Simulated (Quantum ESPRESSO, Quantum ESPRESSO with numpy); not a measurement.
# AlP: polar coupling, polarons and model mobilities, part 2 of 2

Aim: how strongly do carriers in AlP couple to the lattice, and what mobility can be expected? The cell was relaxed beforehand at this level; its volume lies 2.5 % under that of the starting entry.

Quantum ESPRESSO 7.5; DFT LDA, scalar-relativistic, plane waves, PseudoDojo norm-conserving pseudopotentials.

So far. Step 5 (Zone-centre phonons and dielectric response): The principal values of the ε∞ are 8.39, 8.39 and 8.55. Mean Born charge (rows field, columns displacement), before the sum rule: Al1 2.20, P3 -2.21 e. Step 6 (dynmat.x): The highest mode in this list at Γ, 439.7 cm⁻¹, has its largest share on Al (53 % of the kinetic energy). The strongest infrared line lies at 440 cm⁻¹ (E_1 I+R), followed by 434 (A_1 I+R).

## (9) Polaron and mobility models

The masses and dielectric data now enter closed formulas: Feynman's polaron for polar coupling, and, with the potentials and the stiffness, relaxation times for acoustic, polar and impurity scattering.

This step: DFT LDA, scalar-relativistic, plane waves, PseudoDojo norm-conserving pseudopotentials (Quantum ESPRESSO with numpy post-processing).

Numbers from this step:

```yaml
electron_hydrogenic_level: 37.9 meV, effective-mass donor or acceptor, conductivity mass and static constant
electron_bohr_radius: 17.9 Å
froehlich_estimate_of_the_gap_shift: -37.9 meV, zero-point, weak-coupling estimate
```

Parabolic valleys; elastic rates added, polar scattering with in-scattering (Rode's ladder). Electrons at 300 K, model:

| n = N_ionised (cm^-3) | mobility (cm²/Vs) | \|S\| (uV/K) | conductivity (S/cm) | power factor (uW/cm K²) |
| --- | --- | --- | --- | --- |
| 1.00e15 | 683 | 1045 | 0.109 | 0.12 |
| 1.00e16 | 652 | 849 | 1.04 | 0.754 |
| 1.00e17 | 532 | 661 | 8.52 | 3.73 |
| 1.00e18 | 318 | 484 | 50.9 | 11.9 |
| 1.00e19 | 184 | 303 | 295 | 27 |
| 1.00e20 | 133 | 128 | 2130 | 34.8 |

Parabolic valleys; elastic rates added, polar scattering with in-scattering (Rode's ladder). Holes at 300 K, model:

| n = N_ionised (cm^-3) | mobility (cm²/Vs) | \|S\| (uV/K) | conductivity (S/cm) | power factor (uW/cm K²) |
| --- | --- | --- | --- | --- |
| 1.00e15 | 180 | 1096 | 0.0288 | 0.0345 |
| 1.00e16 | 174 | 899 | 0.279 | 0.225 |
| 1.00e17 | 149 | 708 | 2.39 | 1.2 |
| 1.00e18 | 93.6 | 528 | 15 | 4.19 |
| 1.00e19 | 49.3 | 352 | 79 | 9.81 |
| 1.00e20 | 34.5 | 168 | 552 | 15.5 |

Isotropic Froehlich model, one effective LO mode; binding, v, w, mass and radius near 0 K, while the mobility takes v and w at 300 K. Polarons, by row:

| carrier | Froehlich alpha | alpha hw (meV) | Feynman binding energy (meV) | v | w | model mass v²/w² (band masses) | radius (Å) | Hellwarth mobility at 300 K (cm²/Vs) |
| --- | --- | --- | --- | --- | --- | --- | --- | --- |
| electron | 0.26 | 15.8 | 15.9 | 2.97 | 2.91 | 1.04 | 55.6 | 532 |
| hole | 0.362 | 22.1 | 22.2 | 2.98 | 2.9 | 1.06 | 33.7 | 118 |

300 K, model. The mobility by carriers; values in cm²/Vs:

| carriers (cm^-3) | electron, mobility | hole, mobility |
| --- | --- | --- |
| 1.0e15 | 683 | 180 |
| 1.0e16 | 652 | 174 |
| 1.0e17 | 532 | 149 |
| 1.0e18 | 318 | 93.6 |
| 1.0e19 | 184 | 49.3 |
| 1.0e20 | 133 | 34.5 |

Models at n = N_ionised = 1e16 cm^-3; no intervalley or optical deformation scattering. Electron mobility against temperature; values in cm²/Vs:

| temperature (K) | Hellwarth polaron | acoustic | polar optical | impurity | total |
| --- | --- | --- | --- | --- | --- |
| 100 | 25100 | 11200 | 1.6e5 | 14900 | 4530 |
| 150 | 3400 | 6100 | 14800 | 24000 | 2850 |
| 200 | 1320 | 3960 | 4210 | 33900 | 1620 |
| 300 | 532 | 2160 | 1080 | 55800 | 652 |
| 400 | 341 | 1400 | 529 | 80000 | 365 |
| 500 | 261 | 1000 | 345 | 1.1e5 | 249 |
| 700 | 189 | 605 | 217 | 1.6e5 | 156 |

Models at n = N_ionised = 1e16 cm^-3; no intervalley or optical deformation scattering. The hole mobility by temperature; values in cm²/Vs:

| temperature (K) | Hellwarth polaron | acoustic | polar optical | impurity | total |
| --- | --- | --- | --- | --- | --- |
| 100 | 5560 | 4090 | 36200 | 5880 | 1670 |
| 150 | 753 | 2230 | 3360 | 9570 | 943 |
| 200 | 292 | 1450 | 955 | 13600 | 480 |
| 300 | 118 | 787 | 245 | 22600 | 174 |
| 400 | 75.7 | 511 | 120 | 32700 | 93.8 |
| 500 | 57.9 | 366 | 78.3 | 43500 | 63.2 |
| 700 | 41.9 | 221 | 49.2 | 67300 | 39.5 |

Formulas: α = (e²/4πε₀ħ)(1/ε∞ − 1/ε₀)√(m/2ħω) with the density-of-states mass of one valley; Feynman's variational v and w at temperature (Ōsaka), with Hellwarth's mobility on the conductivity mass; acoustic rate ∝ D² kT g(E)/C; Brooks–Herring impurities; elastic rates added at each energy, and the polar term solved with its in-scattering on Rode's ladder of energies E ± ħω; hydrogenic level 13.6 eV · m/ε₀² on the conductivity mass. The relaxation-time rows were computed again from the same inputs, since a first pass had left out the in-scattering and read low.

The models took:

| Quantity | Value |
| --- | --- |
| masses from | DFT LDA, scalar-relativistic, plane waves, PseudoDojo norm-conserving pseudopotentials  |
| coupling from | DFT LDA, scalar-relativistic, plane waves, PseudoDojo norm-conserving pseudopotentials  |
| ε∞ | 8.444  |
| ε static | 10.61  |
| LO energy | 60.87 meV, effective (Hellwarth-Biaggio B) |
| longitudinal modulus | 165.1 GPa |
| potential reference | electrostatic potential at the nuclei  |
| electron DOS mass | 0.515 m_e, one valley and band |
| electron conductivity mass | 0.314 m_e |
| electron valleys or bands | 3  |
| electron deformation potential | 6.35 eV (0.5 at least) |
| hole DOS mass | 1 m_e, one valley and band |
| hole conductivity mass | 0.994 m_e |
| hole valleys or bands | 2  |
| hole deformation potential | 3.59 eV (0.5 at least) |

## (10) What came out

```
electron polaron                           : α = 0.26, binding 15.9 meV, Hellwarth mobility (polar modes) 532 cm²/Vs at 300 K
hole polaron                               : α = 0.362, binding 22.2 meV, Hellwarth mobility (polar modes) 118 cm²/Vs at 300 K
electron mobility, model, 300 K, 1e17 cm⁻³ : 532 cm²/Vs
hole mobility, model, 300 K, 1e17 cm⁻³     : 149 cm²/Vs
electron hydrogenic level                  : 37.9 meV, effective-mass donor or acceptor, conductivity mass and static constant
electron bohr radius                       : 17.9 Å
Fröhlich estimate of the gap shift         : -37.9 meV, zero-point, weak-coupling estimate
```

In words: The relaxation-time mobilities include in-scattering, computed again from the inputs after a first pass without it. Both carriers couple weakly to the polar modes (α under 1), and a band picture holds. The continuum model cannot tell whether a carrier traps itself on a few atoms, as holes do in many halides and oxides. Two models stand side by side: the polaron model dresses the carrier and counts polar modes alone, while the relaxation-time model keeps the bare mass and adds acoustic and impurity scattering, so their mobilities need not agree. Hellwarth's formula also reads low where kT is well under the phonon energy, by about 3kT/2ħω. For electrons at 300 K and 1e16 cm⁻³ the polar optical scattering limits the model's mobility. For holes at 300 K and 1e16 cm⁻³ the polar optical scattering limits the model's mobility. The masses differ strongly by direction, which one averaged mobility hides. These are closed-form models on parabolic, isotropic bands, good for trends. They leave out intervalley, optical deformation and piezoelectric scattering, so where polar coupling is weak the mobilities can be several times too high, for holes up to ten times. Semilocal functionals usually give gaps that are too small, and light masses that are too light along with them.

Wall times in the study that this comes from, which may hold more runs than are used here (LDA, AlP, 4 atoms, cutoff 48 Ry), on shared hosts:

| program | run | k-mesh | hardware | runs | wall time |
| --- | --- | --- | --- | --- | --- |
| Quantum ESPRESSO's pw.x | SCF | 9×9×4 | 4 MPI ranks of Arm Neoverse V1 | 1 | 8.2 s |
| Quantum ESPRESSO's pw.x | bands at fixed density | – | 4 MPI ranks of Arm Neoverse V1 | 1 | 37 s |
| Quantum ESPRESSO's ph.x | phonons by linear response | 9×9×4 | 4 MPI ranks of Arm Neoverse V1 | 1 | 1.8 min |
| Quantum ESPRESSO's dynmat.x | zone-centre modes, IR and Raman | 9×9×4 | 1 thread of Arm Neoverse V1 | 3 | 0.47 s each |

Each time is that of one step. Some steps read the files of earlier runs, which need not all be listed here.

[Launcher and loader lines and one remark on files are left out of these logs.]

[Logs are printed without paths, hosts, clocks, repeated set-up lines and the standing remarks that a program may print on its own settings, such as how far it seeks lower states.]

[Hosts, paths, dates, database ids (printed as entryN), source tags and the programs' standing remarks are cut or masked in the printed files.]
